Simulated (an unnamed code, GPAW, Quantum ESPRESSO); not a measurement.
# HgSe: valence-band photoemission, part 2 of 2

Wanted: projected DOS of HgSe, weighted into photoemission and X-ray emission spectra, at several levels of theory. Spin–orbit coupling is left out of the bands throughout.

unnamed code, Quantum ESPRESSO 7.5 and GPAW 26.7.0; DFT, LDA, plane-wave PAW, default files, scalar-relativistic (the session's first sound run).

So far. Step 2 (The base run): The DOS rests on a finite mesh, so a small value at the Fermi level is uncertain. At the Fermi level the DOS is 0.01 states/eV a cell, a small value. Step 3 (Quantum ESPRESSO: self-consistent run): The run ends at a pressure of -0.21 GPa.

### 5. Projected DOS and spectra

projwfc.x splits the states by atom and shell, which the spectra need, since each shell has its own cross section.

File projwfc.in:

```
&projwfc
  prefix = 'pes'
  outdir = './tmp'
  filpdos = 'pes'
  ngauss = 0
  degauss = 0.00735
  DeltaE = 0.05
  Emin = -23.88
  Emax = 18.12
/
```

On the command line:

```bash
OMP_NUM_THREADS=1 mpirun -n 4 projwfc.x -nk 4 -in projwfc.in > projwfc.out
```

Numbers from this step:

- share of occupied states in no projected shell: 0.0022 of the occupied states in the window
- DOS at the Fermi level: 0.0877 states/eV/cell

The DOS has structure finer than the step of the table below, so its rows give means over 1 eV, whole bins alone (the curve runs from -13.9 to 10.8 eV). Peaks (eV: height): total -13.1: 5.52, -7.0: 13.8, -6.5: 14.4, 6.1: 2.76; Hg 5d -7.0: 11.9, -6.5: 14.1; Se 4p -7.1: 1.6, -2.8: 1.09, -2.0: 1.49, -1.4: 1.51; Hg 6p -13.1: 0.914, 5.1: 0.92, 6.1: 1.72, 7.4: 0.863; Hg 6s -5.3: 0.804, 1.3: 0.365, 2.5: 0.582, 2.8: 0.623.

Table of DOS by E, zero at the Fermi level; means over each step; values in states/eV/cell:

| E (eV) | total | Hg 5d | Se 4p | Hg 6p | Hg 6s | Se 4s |
| --- | --- | --- | --- | --- | --- | --- |
| -13 | 1.94 | 0.117 | 0.00237 | 0.318 | 0.0881 | 1.41 |
| -12 | 0 | 0 | 0 | 0 | 0 | 0 |
| -11 | 0 | 0 | 0 | 0 | 0 | 0 |
| -10 | 0 | 0 | 0 | 0 | 0 | 0 |
| -9 | 0 | 0 | 0 | 0 | 0 | 0 |
| -8 | 7.3e-5 | 6.1e-5 | 1.0e-5 | 0 | 1.6e-6 | 0 |
| -7 | 6.63 | 5.84 | 0.618 | 0.0505 | 0.108 | 0.00189 |
| -6 | 3.44 | 3.15 | 0.108 | 0.0388 | 0.101 | 0.0318 |
| -5 | 1.27 | 0.292 | 0.454 | 0.0586 | 0.409 | 0.0438 |
| -4 | 0.421 | 0.0973 | 0.144 | 0.0148 | 0.127 | 0.0365 |
| -3 | 0.876 | 0.0905 | 0.487 | 0.198 | 0.0709 | 0.0268 |
| -2 | 1.83 | 0.175 | 1.23 | 0.332 | 0.0599 | 0.0237 |
| -1 | 1.35 | 0.144 | 1.02 | 0.161 | 0.0161 | 0.00618 |
| 0 | 0.198 | 0.0233 | 0.158 | 0.0119 | 0.00313 | 0.00110 |
| 1 | 0.342 | 0.00591 | 0.111 | 0.0635 | 0.113 | 0.0409 |
| 2 | 0.751 | 0.00739 | 0.258 | 0.123 | 0.260 | 0.0697 |
| 3 | 1.06 | 0.00997 | 0.319 | 0.214 | 0.348 | 0.0660 |
| 4 | 0.583 | 0.00550 | 0.0766 | 0.328 | 0.0567 | 0.0458 |
| 5 | 1.13 | 0.00929 | 0.181 | 0.646 | 0.0669 | 0.0383 |
| 6 | 1.92 | 0.00805 | 0.224 | 1.22 | 0.0400 | 0.0527 |
| 7 | 1.26 | 0.00572 | 0.167 | 0.704 | 0.0215 | 0.0251 |
| 8 | 0.949 | 0.00341 | 0.0925 | 0.382 | 0.0107 | 0.00441 |
| 9 | 1.57 | 0.00229 | 0.113 | 0.426 | 0.0131 | 0.0123 |
| 10 | 0.805 | 9.0e-4 | 0.0262 | 0.106 | 0.00180 | 0.00199 |

This run's widths, added to any smearing of the DOS itself: Gaussian 0.1 eV, Lorentzian 0.2 eV plus 0.05 an eV of depth. The intensity by binding energy, zero at the Fermi level; values in % of the maximum within 13 eV:

| binding energy (eV) | 21.2 eV | 60 eV | 1486.7 eV | 9251.7 eV |
| --- | --- | --- | --- | --- |
| -1.0 | 1.39 | 0.302 | 0.418 | 0.403 |
| -0.5 | 2.30 | 0.385 | 0.580 | 0.537 |
| 0.0 | 7.88 | 0.739 | 1.42 | 1.16 |
| 0.5 | 26.9 | 1.84 | 4.20 | 3.23 |
| 1.0 | 51.9 | 3.21 | 7.79 | 6.01 |
| 1.5 | 61.1 | 3.77 | 9.23 | 7.44 |
| 2.0 | 60.9 | 3.92 | 9.44 | 8.01 |
| 2.5 | 48.5 | 3.56 | 8.02 | 7.30 |
| 3.0 | 27.2 | 2.87 | 5.48 | 5.57 |
| 3.5 | 11.7 | 2.74 | 4.02 | 4.71 |
| 4.0 | 12.3 | 3.76 | 5.11 | 6.05 |
| 4.5 | 16.7 | 5.70 | 7.44 | 8.75 |
| 5.0 | 26.0 | 9.27 | 11.8 | 13.8 |
| 5.5 | 27.6 | 14.3 | 16.4 | 17.9 |
| 6.0 | 41.0 | 41.3 | 41.9 | 42.7 |
| 6.5 | 91.1 | 99.2 | 99.2 | 99.2 |
| 7.0 | 97.3 | 89.3 | 90.6 | 89.9 |
| 7.5 | 30.9 | 27.7 | 28.2 | 28.0 |
| 8.0 | 9.93 | 8.98 | 9.20 | 9.23 |
| 8.5 | 4.92 | 4.43 | 4.58 | 4.67 |
| 9.0 | 2.98 | 2.67 | 2.81 | 2.93 |
| 9.5 | 2.02 | 1.80 | 1.95 | 2.11 |
| 10.0 | 1.46 | 1.32 | 1.49 | 1.71 |
| 10.5 | 1.12 | 1.03 | 1.26 | 1.56 |
| 11.0 | 0.883 | 0.867 | 1.20 | 1.65 |
| 11.5 | - | 0.812 | 1.35 | 2.11 |
| 12.0 | - | 0.930 | 1.98 | 3.51 |
| 12.5 | - | 1.59 | 4.32 | 8.32 |
| 13.0 | - | 3.17 | 9.81 | 19.6 |
| 13.5 | - | 2.02 | 6.39 | 12.9 |

Maxima picked by a test of local sharpness, so broad peaks and shoulders can be missing; peaks within 0.45 eV of a curve's cut are left out. Valence peaks, by row:

| photon energy (eV) | binding energy (eV) | height (% of the maximum within 13 eV) | main shell | its share (%) |
| --- | --- | --- | --- | --- |
| 21.2 | 6.905 | 100 | Hg 5d | 71.96 |
| 21.2 | 5.305 | 31.25 | Se 4p | 67.11 |
| 21.2 | 1.905 | 61.74 | Se 4p | 92.15 |
| 21.2 | 1.405 | 62.04 | Se 4p | 93.08 |
| 60 | 6.505 | 100 | Hg 5d | 99.86 |
| 1487 | 13.1 | 10.12 | Se 4s | 80.1 |
| 1487 | 6.505 | 100 | Hg 5d | 98.09 |
| 1487 | 1.955 | 9.521 | Se 4p | 57.97 |
| 9252 | 13.1 | 20.28 | Se 4s | 86.08 |
| 9252 | 6.505 | 100 | Hg 5d | 97.59 |

Spectra as before, but with a recipe of its own (widths, and in some runs the light), which changes peak heights and what is resolved: Gaussian 0.1 eV, Lorentzian 0.2 eV plus 0.05 times the binding energy, linear light, analyser at 0°, Fermi edge at 20 K; some photon energies differ too.

### 6. Quantum ESPRESSO: bands

The bands are solved at chosen points on the fixed potential.

File bands.in:

```
&control
  calculation = 'bands'
  prefix = 'pes'
  outdir = './tmp'
  pseudo_dir = './pp'
  verbosity = 'high'
/
&system
  ibrav = 0
  nat = 2
  ntyp = 2
  ecutwfc = 40.0
  ecutrho = 200.0
  occupations = 'smearing'
  nbnd = 17
  smearing = 'fd'
  degauss = 0.00147
/
&electrons
  conv_thr = 2e-09
  mixing_beta = 0.5
  electron_maxstep = 120
  diago_full_acc = .true.
/
ATOMIC_SPECIES
Hg 200.5920 hg_lda_v1.uspp.F.UPF
Se 78.9710 se_lda_v1.uspp.F.UPF
CELL_PARAMETERS angstrom
 0.000000000 3.039000000 3.039000000
 3.039000000 0.000000000 3.039000000
 3.039000000 3.039000000 0.000000000
ATOMIC_POSITIONS crystal
Hg 0.000000000 0.000000000 0.000000000
Se 0.750000000 0.750000000 0.750000000
K_POINTS crystal
92
 0.00000000 0.00000000 0.00000000 1
 -0.03333333 -0.03333333 0.00000000 1
 -0.06666667 -0.06666667 0.00000000 1
 -0.10000000 -0.10000000 0.00000000 1
 -0.13333333 -0.13333333 0.00000000 1
 -0.16666667 -0.16666667 0.00000000 1
 ! [... 84 more points ...]
 -0.50000000 -0.48333333 0.01666667 1
 -0.50000000 -0.50000000 0.00000000 1
```

On the command line:

```bash
OMP_NUM_THREADS=1 mpirun -n 4 pw.x -nk 4 -in bands.in > bands.out
```

The electronic bands at the labelled points (eV, zero at the Fermi level; # counts the bands kept):

| point | #5 | #6 | #7 | #8 | #9 | #10 | #11 | #12 |
| --- | --- | --- | --- | --- | --- | --- | --- | --- |
| Γ | -6.47 | -1.22 | -0.01 | -0.01 | -0.01 | 5.35 | 5.35 | 5.35 |
| 0.53 of the way | -6.40 | -3.48 | -1.43 | -1.43 | 2.24 | 3.28 | 7.30 | 7.30 |
| X | -6.11 | -5.21 | -2.37 | -2.37 | 2.64 | 2.78 | 8.18 | 9.67 |
| 0.53 of the way | -6.02 | -5.29 | -2.66 | -2.24 | 2.72 | 3.34 | 7.93 | 8.98 |
| U | -5.95 | -5.39 | -2.98 | -1.94 | 2.77 | 4.31 | 7.71 | 8.09 |
| jump to K | -5.95 | -5.39 | -2.98 | -1.94 | 2.77 | 4.31 | 7.71 | 8.09 |
| 0.53 of the way | -6.42 | -3.52 | -1.57 | -0.51 | 1.64 | 4.89 | 5.89 | 6.07 |
| Γ | -6.47 | -1.22 | -0.01 | -0.01 | -0.01 | 5.35 | 5.35 | 5.35 |
| 0.47 of the way | -6.47 | -3.19 | -0.49 | -0.49 | 0.84 | 5.06 | 5.92 | 5.92 |
| L | -6.15 | -5.67 | -1.01 | -1.01 | 0.89 | 6.14 | 6.14 | 6.74 |
| 0.53 of the way | -6.08 | -5.38 | -2.54 | -1.62 | 2.61 | 5.08 | 6.07 | 7.76 |
| W | -5.85 | -5.44 | -2.84 | -2.49 | 3.48 | 4.96 | 5.88 | 7.24 |
| 0.47 of the way | -5.96 | -5.33 | -2.64 | -2.44 | 3.08 | 3.62 | 7.68 | 7.70 |
| X | -6.11 | -5.21 | -2.37 | -2.37 | 2.64 | 2.78 | 8.18 | 9.67 |

Of the bands kept, 1 crosses the Fermi level on this path.

### 7. The same cell in GPAW

This step: DFT, LDA, PAW datasets of GPAW, plane waves, scalar-relativistic (GPAW 26.7.0).

GPAW, with its own PAW datasets and plane waves, is a further check on the main run's cell.

File run.py:

```python
import json
import numpy as np
from ase import Atoms
from ase.parallel import paropen
from gpaw import GPAW, PW, FermiDirac, Mixer, MixerDif, setup_paths

atoms = Atoms(['Hg', 'Se'],
              cell=[[0.0, 3.039, 3.039], [3.039, 0.0, 3.039], [3.039, 3.039, 0.0]],
              scaled_positions=[[0.0, 0.0, 0.0], [0.75, 0.75, 0.75]],
              pbc=(True, True, True))
params = dict(mode=PW(420),
              xc='LDA',
              kpts={'size': (8, 8, 8), 'gamma': True},
              occupations=FermiDirac(0.02),
              nbands=-8,
              maxiter=200,
              txt='gs.txt')
atoms.calc = calc = GPAW(**params)
atoms.get_potential_energy()
ef = calc.get_fermi_level()
nk, ns = len(calc.get_ibz_k_points()), calc.get_number_of_spins()
out = dict(free=atoms.get_potential_energy(force_consistent=True), ef=ef, nel=calc.get_number_of_electrons(), cell=atoms.cell[:], frac=atoms.get_scaled_positions(wrap=False),
           eig=[[calc.get_eigenvalues(k, s) for k in range(nk)] for s in range(ns)], forces=atoms.get_forces(apply_constraint=False))
dense = calc.fixed_density(kpts={'size': (12, 12, 12), 'gamma': True}, txt='dos.txt')
out['eig_dense'] = [[dense.get_eigenvalues(k, s) for k in range(len(dense.get_ibz_k_points()))] for s in range(ns)]
dos = dense.dos(shift_fermi_level=False)
e = ef + np.arange(-30, 12, 0.05)
out['e'], out['dos'] = e - ef, dos.raw_dos(e, width=0.1)
kpts = [[0.0, 0.0, 0.0], [-0.033333, -0.033333, 0.0], [-0.066667, -0.066667, 0.0], [-0.1, -0.1, 0.0], ..., [-0.5, -0.5, 0.0]]  # list cut here
bands = calc.fixed_density(kpts=kpts, symmetry='off', txt='bands.txt', convergence={'bands': -2})
out['band_e'] = [[bands.get_eigenvalues(k, s) for k in range(len(kpts))] for s in range(ns)]
with paropen('out.json', 'w') as f:
    json.dump(out, f, default=lambda a: a.tolist())
```

On the command line:

```bash
OMP_NUM_THREADS=1 mpirun -n 4 gpaw python run.py > run.log
```

Numbers from this step:

* free energy: -6.263 eV
* Fermi energy: 4.158 eV
* DOS at the Fermi level: 0.086 states/eV/cell

Electronic bands along the path, in eV, zero at the Fermi level; # counts the bands kept:

| point | #5 | #6 | #7 | #8 | #9 | #10 | #11 | #12 |
| --- | --- | --- | --- | --- | --- | --- | --- | --- |
| Γ | -6.57 | -1.06 | -0.01 | -0.01 | -0.01 | 5.39 | 5.39 | 5.39 |
| 0.53 of the way | -6.51 | -3.42 | -1.41 | -1.41 | 2.34 | 3.33 | 7.33 | 7.33 |
| X | -6.20 | -5.14 | -2.35 | -2.35 | 2.74 | 2.79 | 8.22 | 9.71 |
| 0.53 of the way | -6.12 | -5.21 | -2.64 | -2.22 | 2.80 | 3.37 | 7.96 | 9.01 |
| U | -6.03 | -5.30 | -2.97 | -1.93 | 2.86 | 4.35 | 7.72 | 8.12 |
| jump to K | -6.03 | -5.30 | -2.97 | -1.93 | 2.86 | 4.35 | 7.72 | 8.12 |
| 0.53 of the way | -6.53 | -3.46 | -1.56 | -0.50 | 1.75 | 4.93 | 5.92 | 6.10 |
| Γ | -6.57 | -1.06 | -0.01 | -0.01 | -0.01 | 5.39 | 5.39 | 5.39 |
| 0.47 of the way | -6.57 | -3.13 | -0.49 | -0.49 | 0.95 | 5.11 | 5.96 | 5.96 |
| L | -6.24 | -5.57 | -1.00 | -1.00 | 1.02 | 6.16 | 6.16 | 6.76 |
| 0.53 of the way | -6.15 | -5.30 | -2.52 | -1.61 | 2.73 | 5.08 | 6.11 | 7.77 |
| W | -5.95 | -5.33 | -2.81 | -2.49 | 3.62 | 4.96 | 5.92 | 7.25 |
| 0.47 of the way | -6.05 | -5.25 | -2.61 | -2.43 | 3.19 | 3.62 | 7.71 | 7.73 |
| X | -6.20 | -5.14 | -2.35 | -2.35 | 2.74 | 2.79 | 8.22 | 9.71 |

The DOS has structure finer than the step of the table below, so its rows give means over 0.5 eV, whole bins alone (the curve runs from -14.7 to 7.9 eV). Peaks (eV: height): -13.00: 5.93, -7.10: 15.4, -6.60: 13.8, -5.20: 2.51, -1.90: 2.28, 6.10: 2.86.

Table of DOS by E, zero at the Fermi level; means over each step:

| E (eV) | DOS (states/eV/cell) |
| --- | --- |
| -14.0 | 1.0e-4 |
| -13.5 | 0.528 |
| -13.0 | 3.42 |
| -12.5 | 0.0562 |
| -12.0 | 0 |
| -11.5 | 0 |
| -11.0 | 0 |
| -10.5 | 0 |
| -10.0 | 0 |
| -9.5 | 0 |
| -9.0 | 0 |
| -8.5 | 0 |
| -8.0 | 0 |
| -7.5 | 0.932 |
| -7.0 | 9.42 |
| -6.5 | 8.35 |
| -6.0 | 1.30 |
| -5.5 | 0.677 |
| -5.0 | 1.51 |
| -4.5 | 0.675 |
| -4.0 | 0.445 |
| -3.5 | 0.308 |
| -3.0 | 0.840 |
| -2.5 | 1.64 |
| -2.0 | 1.92 |
| -1.5 | 1.79 |
| -1.0 | 1.43 |
| -0.5 | 0.647 |
| 0.0 | 0.128 |
| 0.5 | 0.0547 |
| 1.0 | 0.219 |
| 1.5 | 0.513 |
| 2.0 | 0.769 |
| 2.5 | 1.05 |
| 3.0 | 1.35 |
| 3.5 | 0.564 |
| 4.0 | 0.542 |
| 4.5 | 0.877 |
| 5.0 | 1.32 |
| 5.5 | 0.977 |
| 6.0 | 2.21 |
| 6.5 | 1.88 |
| 7.0 | 1.04 |
| 7.5 | 1.24 |

### 8. GPAW with atomic orbitals

This step: DFT, LDA, PAW datasets of GPAW, numerical atomic orbitals (LCAO), scalar-relativistic (GPAW 26.7.0).

An atomic-orbital basis pays off in large cells; this run shows what it costs in accuracy.

run.py: that of step 7 with these lines changed.

```diff
@@ -10,3 +10,3 @@
               pbc=(True, True, True))
-params = dict(mode=PW(420),
+params = dict(mode='lcao',
               xc='LDA',
@@ -16,3 +16,5 @@
               maxiter=200,
-              txt='gs.txt')
+              txt='gs.txt',
+              basis='dzp',
+              h=0.2)
 atoms.calc = calc = GPAW(**params)
@@ -29,3 +31,3 @@
 kpts = [[0.0, 0.0, 0.0], [-0.033333, -0.033333, 0.0], [-0.066667, -0.066667, 0.0], [-0.1, -0.1, 0.0], ..., [-0.5, -0.5, 0.0]]  # list cut here
-bands = calc.fixed_density(kpts=kpts, symmetry='off', txt='bands.txt', convergence={'bands': -2})
+bands = calc.fixed_density(kpts=kpts, symmetry='off', txt='bands.txt')
 out['band_e'] = [[bands.get_eigenvalues(k, s) for k in range(len(kpts))] for s in range(ns)]
```

This step gave:

```
free energy            : -4.846 eV
Fermi energy           : 4.215 eV
DOS at the Fermi level : 0.09 states/eV/cell
```

Electronic bands along the path, in eV, zero at the Fermi level; # counts the bands kept:

| point | #5 | #6 | #7 | #8 | #9 | #10 | #11 | #12 |
| --- | --- | --- | --- | --- | --- | --- | --- | --- |
| Γ | -6.34 | -1.13 | -0.02 | -0.01 | -0.01 | 5.43 | 5.43 | 5.43 |
| 0.53 of the way | -6.29 | -3.42 | -1.43 | -1.43 | 2.36 | 3.36 | 7.52 | 7.53 |
| X | -6.00 | -5.15 | -2.39 | -2.38 | 2.78 | 2.94 | 9.34 | 9.82 |
| 0.53 of the way | -5.92 | -5.23 | -2.67 | -2.25 | 2.83 | 3.43 | 8.48 | 9.26 |
| U | -5.85 | -5.34 | -3.00 | -1.95 | 2.87 | 4.44 | 7.87 | 8.44 |
| jump to K | -5.85 | -5.34 | -3.00 | -1.96 | 2.87 | 4.44 | 7.88 | 8.44 |
| 0.53 of the way | -6.31 | -3.48 | -1.57 | -0.50 | 1.72 | 5.00 | 6.15 | 6.20 |
| Γ | -6.34 | -1.13 | -0.02 | -0.01 | -0.01 | 5.43 | 5.43 | 5.43 |
| 0.47 of the way | -6.34 | -3.15 | -0.49 | -0.48 | 0.92 | 5.22 | 6.05 | 6.05 |
| L | -6.05 | -5.66 | -1.02 | -1.01 | 0.99 | 6.29 | 6.30 | 6.93 |
| 0.53 of the way | -5.99 | -5.34 | -2.54 | -1.63 | 2.71 | 5.20 | 6.23 | 7.99 |
| W | -5.75 | -5.38 | -2.86 | -2.50 | 3.60 | 5.04 | 6.07 | 7.37 |
| 0.47 of the way | -5.87 | -5.28 | -2.65 | -2.45 | 3.15 | 3.69 | 7.97 | 7.98 |
| X | -6.00 | -5.15 | -2.39 | -2.38 | 2.78 | 2.94 | 9.34 | 9.82 |

The DOS has structure finer than the step of the table below, so its rows give means over 0.5 eV, whole bins alone (the curve runs from -14.8 to 7.9 eV). Peaks (eV: height): -13.10: 5.46, -6.90: 14.0, -6.30: 15.3, -5.30: 2.39, -1.90: 2.18, 6.30: 2.98.

DOS against E, zero at the Fermi level; means over each step:

| E (eV) | DOS (states/eV/cell) |
| --- | --- |
| -14.5 | 0 |
| -14.0 | 0.00190 |
| -13.5 | 0.870 |
| -13.0 | 3.12 |
| -12.5 | 0.00595 |
| -12.0 | 0 |
| -11.5 | 0 |
| -11.0 | 0 |
| -10.5 | 0 |
| -10.0 | 0 |
| -9.5 | 0 |
| -9.0 | 0 |
| -8.5 | 0 |
| -8.0 | 0 |
| -7.5 | 0.0726 |
| -7.0 | 8.26 |
| -6.5 | 8.25 |
| -6.0 | 3.35 |
| -5.5 | 0.863 |
| -5.0 | 1.39 |
| -4.5 | 0.669 |
| -4.0 | 0.444 |
| -3.5 | 0.306 |
| -3.0 | 0.935 |
| -2.5 | 1.62 |
| -2.0 | 1.89 |
| -1.5 | 1.78 |
| -1.0 | 1.40 |
| -0.5 | 0.639 |
| 0.0 | 0.130 |
| 0.5 | 0.0586 |
| 1.0 | 0.233 |
| 1.5 | 0.511 |
| 2.0 | 0.767 |
| 2.5 | 1.04 |
| 3.0 | 1.33 |
| 3.5 | 0.515 |
| 4.0 | 0.557 |
| 4.5 | 0.770 |
| 5.0 | 1.20 |
| 5.5 | 0.924 |
| 6.0 | 1.66 |
| 6.5 | 2.22 |
| 7.0 | 1.26 |
| 7.5 | 0.985 |

### 9. One cell, several programs

Each program ran the same cell and functional with its own potentials and basis. Levels are from each run's zero of energy. The LCAO run uses a double-zeta polarised basis, which isn't converged: its levels can miss those of plane waves by tenths of an eV or more, filled ones included.

| quantity | unnamed code | QE | GPAW | GPAW LCAO |
| --- | --- | --- | --- | --- |

### 10. Other settings

This step: DFT, LDA, plane-wave PAW, default files, scalar-relativistic; changed: basis.ecutwfc = "18.4 Ry", magnetization = {"spin_polarized": true}, scf.initial_density.chi_scale = 0.1 (unnamed code).

Other settings are tried.

File input.yaml:

```yaml
crystal:
  lattice:
    - [0.0, 3.039, 3.039]
    - [3.039, 0.0, 3.039]
    - [3.039, 3.039, 0.0]
  atoms:
    - { symbol: Hg, position: [0.0, 0.0, 0.0], spin: 2.0 }
    - { symbol: Se, position: [0.75, 0.75, 0.75], spin: 1.0 }
kpoints:
  mp_grid: { grid: [8, 8, 8] }
scf:
  occupations: { method: fermi_dirac, width: 0.02 }
  n_extra_bands: 8
  initial_density: { chi_scale: 0.1 }
hamiltonian:
  xc: lda
  pseudopotentials: { kind: paw }
output:
  forces: true
  stress: true
  dos:
    projected: true
    de: 0.05
    e_range: [-30, 12]
    nscf_kmesh: { grid: [14, 14, 14] }
basis:
  ecutwfc: "18.4 Ry"
magnetization:
  spin_polarized: true
```

On the command line:

```bash
dft run input.yaml --threads 4 --pin off --max-ram 8192MiB --backend cpu --events-out ev --progress --plain --runs-dir out
```

Wall time 3.4 s (4 threads); peak memory 0.32 GiB; 12 s of CPU time.

Residual by cycle:

cycle, log10 residual and a bar from the least value:
```
        1        0.2 ##############################
        2       -1.0 ###########################
        3       -1.9 #########################
        4       -3.5 ######################
        5       -4.0 #####################
        6       -4.4 ####################
        8       -5.3 ##################
        9       -5.2 ##################
       10       -7.9 ############
       11       -9.1 #########
       12      -10.9 #####
       13      -13.1
```

The run finished with changed settings (basis.ecutwfc = "18.4 Ry", magnetization = {"spin_polarized": true} and scf.initial_density.chi_scale = 0.1); it serves as a test.

The two runs compared:

| quantity | this run | sound run | difference |
| --- | --- | --- | --- |
| free energy (eV) | -18904.22 | -18906.06 | 1.84 |
| energy at zero smearing (eV) | -18904.22 | -18906.06 | 1.84 |
| smearing term TS (eV) | 1.516e-4 | 1.510e-4 | 6.3e-7 |
| Fermi energy (eV) | 8.5309 | 8.5795 | -0.0487 |
| magnetization (μB) | 7.072e-8 | 0 | 7.1e-8 |
| absolute magnetization (μB) | 4.832e-7 | 0 | 4.8e-7 |
| pressure (GPa) | -0.48794 | -0.40885 | -0.0791 |
| share of occupied states in no projected shell (of the occupied states in the window) | 0.0117 | 0.0123 | -6.0e-4 |
| DOS at the Fermi level (states/eV/cell) | 0.0137 | 0.0136 | 1.0e-4 |

The two runs differ clearly in the pressure: -0.488 GPa against -0.409 GPa.

### 11. Results

* least gap on the mesh and the path: under 0.05 eV or none
* strongest listed peak within 13 eV of the zero, at 1486.7 eV: 6.7 eV binding, mostly Hg 5d
* strongest listed peak within 13 eV of the zero, at 21.2 eV: 6.7 eV binding, mostly Hg 5d
* Hg 5d centre of the filled part: -6.43 eV (9.9 states an atom)
* LDA (4.6 s on 4 threads): no clear gap, highest Al Kα peak within 13 eV at 6.7 eV (Hg 5d)
* qe: no clear gap, highest Al Kα peak within 13 eV at 6.5 eV (Hg 5d)

What this shows: HgSe is without a gap at the base level, and its valence spectrum changes with photon energy as the shells' cross sections do. At 21.2 eV the valence spectrum has its highest listed peaks within 10.8 eV at 1.8 eV (Se 4p) and 6.7 eV (Hg 5d). At 1486.7 eV the valence spectrum has its highest listed peak within 13 eV at 6.7 eV (Hg 5d). The shell named is the one with most of the intensity, cross sections included, not always the one with most states there. At 21.2 eV the area is led by Hg 5d (65 %), at 5950 eV by Hg 5d (82 %). These are Kohn–Sham levels; self-energy shifts and satellites are missing. Semilocal functionals underbind filled localised shells, so the Hg 5d peak should lie deeper in a measurement, and spin–orbit coupling splits d and f lines of heavy atoms. Each run has its own recipe for the spectra (widths, photon energies, in some runs the light), so peak heights and places can differ between runs for that reason too. Spin–orbit coupling is left out, which matters for the heavy atoms here.

[Logs are printed without paths, hosts, clocks, repeated set-up lines and the standing remarks that a program may print on its own settings, such as how far it seeks lower states.]

[Hosts, paths, dates, database ids (printed as entryN), source tags and the programs' standing remarks are cut or masked in the printed files.]

[Maps of the electrostatic potential energy from the unnamed code leave out the sawtooth potential of an applied field or a dipole correction, so their vacuum need not be flat; work functions include it.]

[Peak lists hold at most the 14 tallest peaks of each spectrum; further lines can be left out.]
